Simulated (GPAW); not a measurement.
# BN: convergence and level of theory in optics

Settings are changed, step by step, from a base run on BN. The cell comes from an older database entry, whose edges can differ from later determinations, mostly by under a per cent.

Calculated with GPAW 26.7.0; DFT, PBE, plane-wave PAW (GPAW data sets), scalar-relativistic, RPA, optical limit.

The database entry behind the starting cell differs from later determinations by our own check (about 0.3 % short, minor phase), so it need not match the best structure at ambient conditions.

**1. Starting point**

The structure is hexagonal, space group P6_3/mmc (No. 194). Conventional cell: a = 2.498 Å, b = 2.498 Å, c = 6.636 Å, α = 90.00°, β = 90.00°, γ = 120.00°. Nearest to N lie 3 B at 1.44 Å. B has 3 N at 1.44 Å nearest. Farther neighbours and most contacts between anions are not listed.

**2. Ground state**

The self-consistent density comes first; it also tells whether there is a gap, which decides the occupations and the need for a Drude term.

This step: DFT, PBE, plane-wave PAW (GPAW data sets), scalar-relativistic, ground state (GPAW 26.7.0).

File gs.py:

```python
from ase import Atoms
from ase.dft.bandgap import bandgap
from gpaw import GPAW, PW, FermiDirac

atoms = Atoms(['N', 'N', 'B', 'B'],
              cell=[[2.498240000029, 0.000000000000, 0.000000000000],
                    [-1.249120000014, 2.163539304775, 0.000000000000],
                    [0.000000000000, 0.000000000000, 6.635700000000]],
              scaled_positions=[[0.666666666667, 0.333333333333, 0.250000000000],
                                [0.333333333333, 0.666666666667, 0.750000000000],
                                [0.666666666667, 0.333333333333, 0.750000000000],
                                [0.333333333333, 0.666666666667, 0.250000000000]],
              pbc=[True, True, True])
atoms.calc = GPAW(mode=PW(500), xc='PBE', kpts={'size': (10, 10, 4), 'gamma': True},
                  occupations=FermiDirac(0.05), maxiter=150, txt='gs.txt')
print('energy (eV)', atoms.get_potential_energy())
print('Fermi level (eV)', atoms.calc.get_fermi_level())
print('valence electrons', atoms.calc.get_number_of_electrons())
print('gap (eV)', bandgap(atoms.calc, output=None)[0])
print('direct gap (eV)', bandgap(atoms.calc, direct=True, output=None)[0])
atoms.calc.write('gs.gpw')
```

Command:

```console
> OMP_NUM_THREADS=1 python gs.py
```

Numbers of over 12 decimals in the logs are rounded to 6 here.

The log of the run:

```text
__  _  _
 | _ |_)|_||  |
 |__||  | ||/\| - 26.7.0

Versions:
  Python: 3.12.14
  ASE:    3.29.0
  Numpy:  2.5.5
  Scipy:  1.18.1
  Libxc:  7.0.0

Input parameters:
  mode=PW(ecut=500.0),
  kpts=MonkhorstPack(size=(10, 10, 4), gamma=True),
  maxiter=150,
  occupations=Occupations(name='fermi-dirac', width=0.05, fixmagmom=False),
  xc=XC(name='PBE')

Diagonalizing LCAO Hamiltonian
Converting LCAO to pw mode

        N B

[...]
|         12 |        16.364 |     0.000 |
|         13 |        17.296 |     0.000 |

Gap: 4.217 eV
Transition (v -> c):
  (s=0, k=33, n=7, [0.40, 0.30, 0.00]) -> (s=0, k=47, n=8, [0.50, 0.50, 0.00])
Direct/indirect transitions are different
Direct gap: 4.668 eV
Transition at: (s=0, k=36, n=7, [0.40, 0.40, 0.00])

--- standard output ---
energy (eV) -33.991204
Fermi level (eV) 5.168314
valence electrons 16.0
gap (eV) 4.217022
direct gap (eV) 4.668460
[key lines of the parts left out:]
Converged in 9 steps
Free energy:     -33.991204
dipole moment: (0.000000, 0.000000, 0.000001)  # |e|*Ang
```

Elapsed: 10 s, on 1 thread of Arm Neoverse V2, shared host; peak memory 0.14 GiB.

Numbers from this step:

- energy: -33.99 eV
- Fermi energy: 5.168 eV
- gap on the k-mesh: 4.217 eV
- direct gap on the mesh: 4.668 eV
- electrons: 16

There is a gap, 4.22 eV on this mesh (points off the mesh can give less), so no carriers' term is needed.

**3. Bands for the response**

The response needs many more empty bands than the density does.

This step: DFT, PBE, plane-wave PAW (GPAW data sets), scalar-relativistic, bands at fixed density (GPAW 26.7.0).

File nscf.py:

```python
from ase.dft.bandgap import bandgap
from gpaw import GPAW, FermiDirac

calc = GPAW('gs.gpw').fixed_density(kpts={'size': (14, 14, 5), 'gamma': True}, nbands=34, convergence={'bands': 28},
                                    occupations=FermiDirac(0.001), txt='nscf.txt')
print('gap (eV)', bandgap(calc, output=None)[0])
print('direct gap (eV)', bandgap(calc, direct=True, output=None)[0])
print('top band over the Fermi level (eV)', min(calc.get_eigenvalues(kpt=k)[27] for k in range(len(calc.get_ibz_k_points()))) - calc.get_fermi_level())
calc.write('full.gpw', mode='all')
```

Command:

```console
> OMP_NUM_THREADS=1 python nscf.py
```

The log of the run:

```text
Diagonalizing LCAO Hamiltonian
Converting LCAO to pw mode
convergence criteria:
- Maximum integral of absolute [eigenst]ate change: 4e-08 eV^2 / valence electron
maximum number of iterations: 150

SCF iterations
|iter     |      energy | eigst |  dens |
|iter:   1||             | +2.97 |       |
|iter:   2||             | +1.48 |       |
|iter:   3||             | -0.12 |       |
[...]
|iter:   7||             | -5.61 |       |
|iter:   8||             | -6.72 |       |
|iter:   9||             | -7.67c|       |
SCF steps: 9
  __  _  _
 | _ |_)|_||  |
 |__||  | ||/\| - 26.7.0

Versions:
  Python: 3.12.14
  ASE:    3.29.0
  Numpy:  2.5.5
  Scipy:  1.18.1
  Libxc:  7.0.0

Input parameters:
  mode=PW(ecut=500.0),
  convergence={'bands': 28},
  gpts=array([14, 14, 35]),
  kpts=MonkhorstPack(size=(14, 14, 5), gamma=True),
  maxiter=150,
  nbands=34,
  occupations=Occupations(name='fermi-dirac', width=0.001, fixmagmom=False),
  parallel={},
  xc=XC(name='PBE')

--- standard output ---
gap (eV) 4.236470
direct gap (eV) 4.660880
top band over the Fermi level (eV) 29.039105
```

The job ended after 44 s (1 thread; peak memory 0.21 GiB).

This step gave:

```
gap on the k-mesh      : 4.236 eV
direct gap on the mesh : 4.661 eV
```

**4. Dielectric function, RPA**

Local fields let the induced charge screen the field inside the cell, which as a rule lowers ε, most along directions where the density is uneven.

This step: DFT, PBE, plane-wave PAW (GPAW data sets), scalar-relativistic, RPA, optical limit (GPAW 26.7.0).

File df.py:

```python
from gpaw.response.df import DielectricFunction

df = DielectricFunction('full.gpw', frequencies={'type': 'nonlinear', 'domega0': 0.03, 'omega2': 8},
                        ecut=60,
                        eta=0.2,
                        nbands=28,
                        txt='df.txt')
for direction in ['x', 'z']:
    df.get_dielectric_function(xc='RPA', direction=direction, filename=f'df_{direction}.csv')
```

Command:

```console
> OMP_NUM_THREADS=1 python df.py
```

The log of the run:

```text
Using integrator: PointIntegrator
NonLinearFrequencyDescriptor(from 0.000 to 51.823 eV, 470 points)
Nonperiodic BCs:  [False False False]
Using integrator: PointIntegrator
NonLinearFrequencyDescriptor(from 0.000 to 51.823 eV, 470 points)
Nonperiodic BCs:  [False False False]

Calculating chi0 body with:
    Ground state adapter containing:
    Number of spins: 1
    Number of kpoints: 980
    Number of irreducible kpoints: 104
    Number of completely occupied states: 8
    Number of partially occupied states: 8

    Linear response parametrization:
    q_c: [0.0, 0.0, 0.0]
[...]
Calculating chi0 optical extensions with:
    Ground state adapter containing:
    Number of spins: 1
    Number of kpoints: 980
    Number of irreducible kpoints: 104
    Number of completely occupied states: 8
    Number of partially occupied states: 8

    Linear response parametrization:
    Number of frequency points: 470
    Planewave cutoff: 60.0
    Number of bands: 28
    Number of planewaves: 39
    Broadening (eta): 0.2
Integrating chi0 head and wings.

Symmetries of q_c:
    Direct symmetries (Uq -> q): 12
    Indirect symmetries (TUq -> q): 0
In total 12 allowed symmetries.

104 groups of equivalent kpoints. 89.387755% reduction.

Integral kind: spectral function wings
```

Run time: 7.5 s. Hardware: 1 thread; peak memory 0.23 GiB.

This step gave:

* electronic dielectric constant ε∞, mean over x, y and z (by symmetry where fewer were run): 3.927
* main peak of Im epsilon, first axis: 5.570 eV

Values under the direct gap are tails of Lorentzian lines. Im ε against photon energy; read off at these points:

```tsv
photon energy (eV)	E ∥ x	E ∥ z
0.00	0	0
0.50	0.0143	0.00330
1.00	0.0299	0.00683
1.50	0.0484	0.0109
2.00	0.0726	0.0159
2.50	0.107	0.0229
3.00	0.162	0.0335
3.50	0.265	0.0533
4.00	0.516	0.105
4.50	1.70	0.395
5.00	5.05	1.07
5.50	9.22	0.940
5.56	9.44	0.970
6.00	8.30	0.748
6.50	5.40	0.611
7.00	2.79	0.446
7.50	2.19	0.393
8.00	1.80	0.468
8.50	1.08	0.442
9.00	1.00	0.671
9.50	0.816	1.91
10.00	0.688	3.57
10.31	0.755	5.07
10.50	0.765	4.00
11.00	0.766	2.89
11.50	0.841	2.23
12.00	0.945	2.05
12.50	1.35	1.31
13.00	3.18	1.23
13.50	6.04	1.19
14.00	7.50	1.48
14.13	7.66	1.52
14.50	6.22	1.42
15.00	4.83	2.07
15.25	3.74	2.30
15.50	3.91	2.14
16.00	3.04	1.40
16.50	3.66	0.916
16.75	4.20	0.767
17.00	2.95	0.819
17.50	2.07	0.561
18.00	2.21	0.714
18.50	1.83	1.21
19.00	2.00	1.10
19.50	1.63	1.02
20.00	1.37	1.03
20.50	1.46	1.06
21.00	1.30	0.855
21.50	1.07	0.684
```

**5. ALDA kernel**

The adiabatic LDA kernel adds short-range exchange and correlation to the response; in crystals it binds no excitons.

This step: DFT, PBE, plane-wave PAW (GPAW data sets), scalar-relativistic, linear-response TDDFT with the ALDA kernel, optical limit (GPAW 26.7.0).

Edit df.py of step 4 so:

```diff
@@ -8,2 +8,2 @@
 for direction in ['x', 'z']:
-    df.get_dielectric_function(xc='RPA', direction=direction, filename=f'df_{direction}.csv')
+    df.get_dielectric_function(xc='ALDA', direction=direction, filename=f'df_{direction}.csv')
```

Command:

```console
> OMP_NUM_THREADS=1 python df.py
```

The log of the run:

```text
Using integrator: PointIntegrator
NonLinearFrequencyDescriptor(from 0.000 to 51.823 eV, 470 points)
Nonperiodic BCs:  [False False False]
Using integrator: PointIntegrator
NonLinearFrequencyDescriptor(from 0.000 to 51.823 eV, 470 points)
Nonperiodic BCs:  [False False False]

Calculating chi0 body with:
    Ground state adapter containing:
    Number of spins: 1
    Number of kpoints: 980
    Number of irreducible kpoints: 104
    Number of completely occupied states: 8
    Number of partially occupied states: 8

    Linear response parametrization:
    q_c: [0.0, 0.0, 0.0]
[...]
Calculating chi0 optical extensions with:
    Ground state adapter containing:
    Number of spins: 1
    Number of kpoints: 980
    Number of irreducible kpoints: 104
    Number of completely occupied states: 8
    Number of partially occupied states: 8

    Linear response parametrization:
    Number of frequency points: 470
    Planewave cutoff: 60.0
    Number of bands: 28
    Number of planewaves: 39
    Broadening (eta): 0.2
Integrating chi0 head and wings.

Symmetries of q_c:
    Direct symmetries (Uq -> q): 12
    Indirect symmetries (TUq -> q): 0
In total 12 allowed symmetries.

104 groups of equivalent kpoints. 89.387755% reduction.

Integral kind: spectral function wings
```

It took 9.1 s on 1 thread; peak memory 0.33 GiB.

This step gave:

| Property | Result |
| --- | --- |
| electronic dielectric constant ε∞, mean over x, y and z (by symmetry where fewer were run) | 4.027 |
| main peak of Im epsilon, first axis | 5.555 eV |

The runs together, line E ∥ x. Table of Im ε, E ∥ x by photon energy; read off at these points:

```tsv
photon energy (eV)	base run	ALDA kernel
0.0	0	0
1.0	0.0299	0.0311
2.0	0.0726	0.0758
3.0	0.162	0.170
4.0	0.516	0.547
5.0	5.05	5.41
5.6	9.40	9.81
6.0	8.30	8.43
7.0	2.79	2.76
8.0	1.80	1.79
9.0	1.00	1.01
10.0	0.688	0.695
11.0	0.766	0.787
12.0	0.945	0.982
13.0	3.18	3.45
14.0	7.50	7.71
14.1	7.64	7.81
15.0	4.83	4.90
16.0	3.04	3.06
16.7	4.18	4.20
17.0	2.95	2.91
18.0	2.21	2.20
19.0	2.00	1.97
20.0	1.37	1.33
21.0	1.30	1.24
```

ε∞ goes from 3.93 to 4.03 and the main peak goes from 5.57 to 5.55 eV, at about the same cost with the bands' step included (this step alone took 9.1 s, against 7.5 s).

**6. Summary of results**

| Item | Value |
| --- | --- |
| electronic dielectric constant ε∞, mean over x, y and z (by symmetry where fewer were run) (RPA) | 3.93 |
| main peak of Im epsilon, first axis | 5.57 eV |

ε∞ moves in “ALDA kernel” (+3 %). On the mesh the gap is 4.24 eV and the least direct gap 4.66 eV, so on this mesh the band edges lie at different points. In the base spectrum excitons and phonon-assisted transitions are missing; PBE gaps are as a rule too small, which pulls the onset down and ε∞ up. The sum runs over mesh points, so small or evenly spaced maxima can still be ripples of the mesh. The mesh misses the corner K of the hexagonal zone, so gaps read from it can be too wide where band edges lie there.

[Machine, clock and banner lines and Python warnings are left out of the logs.]

[Logs are printed without paths, hosts, clocks, repeated set-up lines and the standing remarks that a program may print on its own settings, such as how far it seeks lower states.]

[Hosts, paths, dates, database ids (printed as entryN), source tags and the programs' standing remarks are cut or masked in the printed files.]
